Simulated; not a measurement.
# SiO2 (P3_221): Si_i (8-fold void), q = +3, part 2 of 2

One charge state (+3) of a self-interstitial in SiO2 (P3_221), run in a cell of 72 host atoms with 1 Si put in.

Plane-wave PAW DFT, PBEsol; relaxation and single points of a defect supercell at fixed charge in a uniform background.

So far. Step 2 (Geometry, PBEsol): Among the atoms that came to bonding distance: O15–Si73 1.81 Å (from 2.39); O59–Si73 1.73 Å (from 2.28).

## 3. Levels and charges at this geometry

Level of this step: plane-wave PAW DFT, PBEsol; single point of a charged defect supercell on the structure relaxed with PBEsol; PAW set soft_1.

Defect states can disperse in a cell of this size, so the energy is taken again at a 2×2×2 shifted mesh, on the relaxed structure. This run also reports how far each state near the gap is spread, and the spin density at the nuclei.

The sampling is now a 2×2×2 shifted mesh.

qp3_M1.point/input.yaml

```yaml
crystal:
  checkpoint: "../qp3_M1.relax.run"
  host: checkpoint
total_charge: 3
basis:
  ecutwfc: 420
  xc_grid: 2
hamiltonian:
  xc: pbesol
  pseudopotentials: { kind: paw, paw: { folder: soft_1 }, xc_functional: pbe }
kpoints:
  mp_grid: { grid: [2, 2, 2], shift: [0.5, 0.5, 0.5] }
magnetization:
  spin_polarized: true
  initial_magnetization: 1
  spin_locking: { lock_magnetization: hard }
scf:
  occupations: { method: fermi_dirac, width: 0.01 }
  max_iter: 60
output:
  forces: true
  eigenvalues: true
  charged_corrections:
    epsilon: [2.49, 2.49, 2.52]
    static_epsilon: [4.63, 4.63, 4.85]
    defect_position: [1.0, 0.173757, 0.416667]
  eigenstates: { localisation: true }
  populations: true
  efg: {}
checkpoint:
  read: "../qp3_M1.relax.run"
  write: "../qp3_M1.point.run"
  compress: false
  write_wavefunctions: false
  write_every: 100000
```

Run with:

```bash
$ dft run input.yaml --threads 4 --pin off --max-ram 7536MiB --backend cpu --events-out ev --progress --plain --runs-dir out
```

Numbers of over 12 decimals in the logs are rounded to 6 here.

What it wrote:

```text
[...]
crystal.checkpoint: the structure is that of <dir>, a `relax` run, at its step 20: its result, under pbesol at a charge of 3 e; 73 atoms read, 0 with a starting moment; crystal.structure_sha256 for this input is
[...]
Crystal: 73 atoms, lattice volume = 923.038 Å³
Basis set: ecut = 420 eV, 18049 PW (Γ), exchange–correlation on 144×144×150 points (8 copies of the dense FFT grid, shifted against one another)
Bands: 266, of which v1, the nominal top of the filled ones, is band 193 counted from 1 (192 counted from 0)
Symmetry: 1 space group operations
[...]
k-points: 4 of 8 (time reversal used)
[...]
Stability of the state it starts from, as read at its close in the collinear treatment: not read negative (Ritz values of 1 − χ₀K, real part plus size of imaginary part, from 1.0 to 1.2, by its mixing steps under no symmetry); [...]
Starting moments: Σ|m| = 1 μB on 73 of 73 sites; this step starts from the density that it was given
[...]
iter 1 solved again at ethr=2.10e-7 eV; its pass at ethr=3.10e-3 eV (dr2=8.08e-4 eV) is discarded
[...]
SCF iter   5: F=-42551.719765 eV  HF=-42551.719765 eV  |F-HF|=7.19e-9  |Δ(HF+E_count)|=   3.69e-8  Δρ=8.27e-7 (↑8.09e-7 ↓8.27e-7)  dr2=1.81e-8  dr2_m=2.09e-10  M=1.000 μB ∫|m|=1.045 μB  ethr=2.44e-11  ⟨swp⟩=3.8  Hψ=5817  notcnv=0
SCF 1 converged in 5 iterations: F = -42551.719765 eV  dr2 = 1.81e-8
[...]
SCF converged after 5 iterations
Magnetization: 1.0000 μB (193.0000 up, 192.0000 down)
Absolute magnetization: 1.0456 μB (∫|ρ↑−ρ↓|, with the PAW one-centre terms)
[...]
Per-site moments (μB) at R_I (Å): [(0.000137347, 0.659190), (-9.964688487245146e-6, 0.667249), (0.00105475, 0.655566), [... 70 left out ...]
Free energy (F): -42551.719765 eV
[...]
Internal energy: -42551.719765 eV  (E = F + TS)
E sigma→0 (E₀):  -42551.719765 eV
Fermi energy:    4.653302 (↑ 6.005608, ↓ 3.948260) eV
[...]
--- Forces (eV/Å), atoms counted from 1 ---
  atom   1  Si    -0.00603849     0.00232525     0.00813804
  atom   2  Si     0.00012083    -0.00274880    -0.00067895
  [... 1 atom left out ...]
  atom   4  O      0.00176619     0.00410122     0.00675547
  atom   5  O     -0.00316655     0.00216772    -0.00484496
  [... 1 atom left out ...]
  atom   7  O     -0.01738882     0.00708195     0.00834482
  [... 3 atoms left out ...]
  atom  11  Si    -0.01585061    -0.00757909    -0.00959162
  [... 3 atoms left out ...]
  atom  15  O      0.00967558    -0.00246512    -0.00565426
  [... 23 atoms left out ...]
  atom  39  Si     0.00228175    -0.00385238    -0.00956521
  [... 5 atoms left out ...]
  atom  45  O      0.00790045    -0.00006389     0.00435939
  [... 7 atoms left out ...]
  atom  53  O     -0.00331525    -0.00285439    -0.00694568
  [... 5 atoms left out ...]
  atom  59  O      0.00222482     0.00659610    -0.00576245
  [... 13 atoms left out ...]
  atom  73  Si     0.01358317     0.00628623     0.00243115
  max |Σ_I F_I| component: 4.48e-5 eV/Å
--- PAW observables at the nuclei: V_zz in 10²¹ V/m², potentials from the cell's mean, atoms counted from 1 ---
  [... 6 lines on atoms farther from the defect left out ...]
  atom   4  O  V_zz =    +8.379562   η = 0.3842   by run symmetry: allowed
            electrostatic potential = -618.498087 V   contact ρ = 2144.661162 e/Å³   contact ρ_s (e/Å³): all electrons +0.536601, valence +0.639012
  atom   5  O  V_zz =    +9.545309   η = 0.1562   by run symmetry: allowed
[...]
atom   7  O  V_zz =   -10.713456   η = 0.1965   by run symmetry: allowed
[...]
atom  11  Si V_zz =    -6.542682   η = 0.7164   by run symmetry: allowed
[...]
atom  15  O  V_zz =    -9.043498   η = 0.2176   by run symmetry: allowed
[...]
atom  39  Si V_zz =    +6.725555   η = 0.4309   by run symmetry: allowed
[...]
atom  45  O  V_zz =    +8.853393   η = 0.2257   by run symmetry: allowed
[...]
atom  53  O  V_zz =    -7.501298   η = 0.9235   by run symmetry: allowed
[...]
atom  59  O  V_zz =   -10.260327   η = 0.2173   by run symmetry: allowed
[...]
atom  73  Si V_zz =    +3.476833   η = 0.2491   by run symmetry: allowed
[...]
F Makov-Payne    = n/a  (the rows are of the electrons' constant alone; dft place-levels tells what screens the charge)
[...]
--- Band table (eV; the first three rows and the last of 8) ---
[...]
[... further k-points left out ...]
--- Löwdin populations: 73 sites ---
  site symbol       q [e]    m [muB]
     0     Si      2.2869    -0.0030
     1     Si      2.2755    -0.0000
  [... 1 atom left out ...]
     3      O      6.7071     0.0645
     4      O      6.7004     0.0021
  [... 1 atom left out ...]
     6      O      6.6519     0.0568
  [... 3 atoms left out ...]
    10     Si      2.2789     0.0024
  [... 3 atoms left out ...]
    14      O      6.6418     0.0364
  [... 23 atoms left out ...]
    38     Si      2.2934     0.0007
  [... 5 atoms left out ...]
    44      O      6.6982     0.0470
  [... 7 atoms left out ...]
    52      O      6.6922     0.0524
  [... 5 atoms left out ...]
    58      O      6.6402     0.0527
  [... 13 atoms left out ...]
    72     Si      2.6967     0.6199
  spilling = 0.013735 (of n_electrons = 385.000000)
```

It took 3 min on 4 threads of Arm Neoverse V1, shared host; peak memory 4.5 GiB.

In the SCF lines HF is the Harris–Foulkes energy and dr2 the Hartree energy of the density residual, in eV; the loop may stop once dr2 is under the threshold and the program's other checks hold. Hψ counts applications of the Hamiltonian.

Under PBEsol at a 2×2×2 shifted mesh the largest force component on this structure is 0.02 eV/Å.

States next to the filling edge at the first k-point, on the run's own zero (eigenstates.tsv). The participation number counts the atoms that a state is spread over, of 73; bands count from 0.

```csv
spin,band,energy (eV),occupation,participation,largest share on,share
down,186,2.462,1.00,29.2,O50,0.06
down,187,2.517,1.00,20.5,O67,0.11
down,188,2.563,1.00,20.4,O42,0.10
down,189,2.603,1.00,25.8,O32,0.07
down,190,2.640,1.00,16.6,O34,0.11
down,191,2.672,1.00,16.6,O70,0.15
down,192,5.234,0.00,4.3,Si73,0.45
down,193,8.227,0.00,9.8,Si73,0.25
down,194,8.678,0.00,25.8,Si73,0.11
down,195,8.876,0.00,12.3,Si73,0.23
down,196,9.418,0.00,25.1,Si73,0.14
up,187,2.515,1.00,20.3,O67,0.11
up,188,2.561,1.00,20.4,O42,0.10
up,189,2.602,1.00,25.6,O32,0.08
up,190,2.639,1.00,16.4,O34,0.12
up,191,2.671,1.00,16.5,O70,0.15
up,192,4.086,1.00,4.4,Si73,0.44
up,193,8.039,0.00,8.9,Si73,0.27
up,194,8.420,0.00,14.4,Si73,0.20
up,195,8.521,0.00,7.8,Si73,0.32
up,196,9.202,0.00,27.5,Si73,0.14
up,197,9.569,0.00,37.4,Si11,0.06
```

Under PBEsol at the first k-point of a 2×2×2 shifted mesh, the highest filled state is spin up, spread over 4 of 73 atoms, and the lowest empty one, 1.15 eV above it, is spin down, spread over 4 of 73 atoms.

Löwdin populations of the atoms near the centre, and their excess over far atoms of the same element, which can also hold differences between inequivalent host sites (the log counts sites from 0):

```csv
atom,distance from the centre (Å),electrons,excess
Si73,0.55,2.697,0.420
O15,2.03,6.642,-0.084
O53,2.03,6.692,-0.034
O59,2.03,6.640,-0.086
O7,2.11,6.652,-0.074
O4,2.16,6.707,-0.019
O45,2.44,6.698,-0.028
Si11,2.63,2.279,0.003
```

The largest moments in the atoms' spheres: Si73 0.16, O4 0.06, O7 0.05, O59 0.05, O53 0.05, O45 0.04 μB.

Contact couplings A = (2/3) μ0 ge μB gN μN ρs / (2S h), for each element's most abundant magnetic isotope:

```csv
atom,isotope,distance from the centre (Å),contact spin density (e/Å³),A (MHz)
Si73,29Si,0.55,17.3,-2283.3
O59,17O,2.03,1.03,-92.7
O7,17O,2.11,0.970,-87.1
O53,17O,2.03,0.641,-57.6
O4,17O,2.16,0.537,-48.2
O15,17O,2.03,0.284,-25.5
Si65,29Si,3.64,0.166,-21.8
O45,17O,2.44,0.213,-19.2
Si3,29Si,3.68,0.0678,-8.9
Si39,29Si,2.63,-0.0395,5.2
```

## 4. Summary of results

```json
{
  "charge": "+3",
  "total moment": "1.00 μB, locked in the input",
  "energy gained in the first finished relaxation of this state as set up": "5.70 eV, from the start as set up",
  "largest displacement from the places given at the start": "0.55 Å",
  "neighbours of Si73": "O 1.73, O 1.81, O 1.83, O 2.27, Si 2.52, O 2.62, O 2.65 Å",
  "highest filled state at the first k-point": "spin up, spread over 4 of 73 atoms",
  "lowest empty state at the first k-point": "1.15 eV above it, spin down, spread over 4 of 73 atoms",
  "largest contact hyperfine coupling": "-2283 MHz (29Si, Si73)"
}
```

What this shows: At charge +3 the cell relaxes by 5.70 eV from its start (a figure that depends in part on that start) in its first finished relaxation; after the last one (PBEsol) atoms stand up to 0.55 Å from the places given at the start; at the first k-point the highest filled state is spread over 4 of 73 atoms and the lowest empty one lies 1.15 eV above it. The energy fell by 5.703 eV from the randomly displaced start; against the sites as typed, Si73 ends farthest off, by 0.55 Å, once the mean shift is taken out. Atoms in the farther half of the cell moved by 0.10 Å (median): the host may distort by itself, the coarse k-points may move its atoms, or the cell is too small for the defect's strain, so these moves and energies may not be those of an isolated defect. What this leaves open: PBEsol makes the gap too small and tends to spread out bound carriers.

[Logs are printed without paths, hosts, clocks, repeated set-up lines and the standing remarks that a program may print on its own settings, such as how far it seeks lower states.]

[Hosts, paths, dates, database ids (printed as entryN), source tags and the programs' standing remarks are cut or masked in the printed files.]

[A defect's name tells the site on which it was built; relaxed atoms can leave that site.]

[For some hosts the program warned that the k-mesh of the response run may be too coarse for force constants and the static dielectric constant; such warnings are not shown here.]
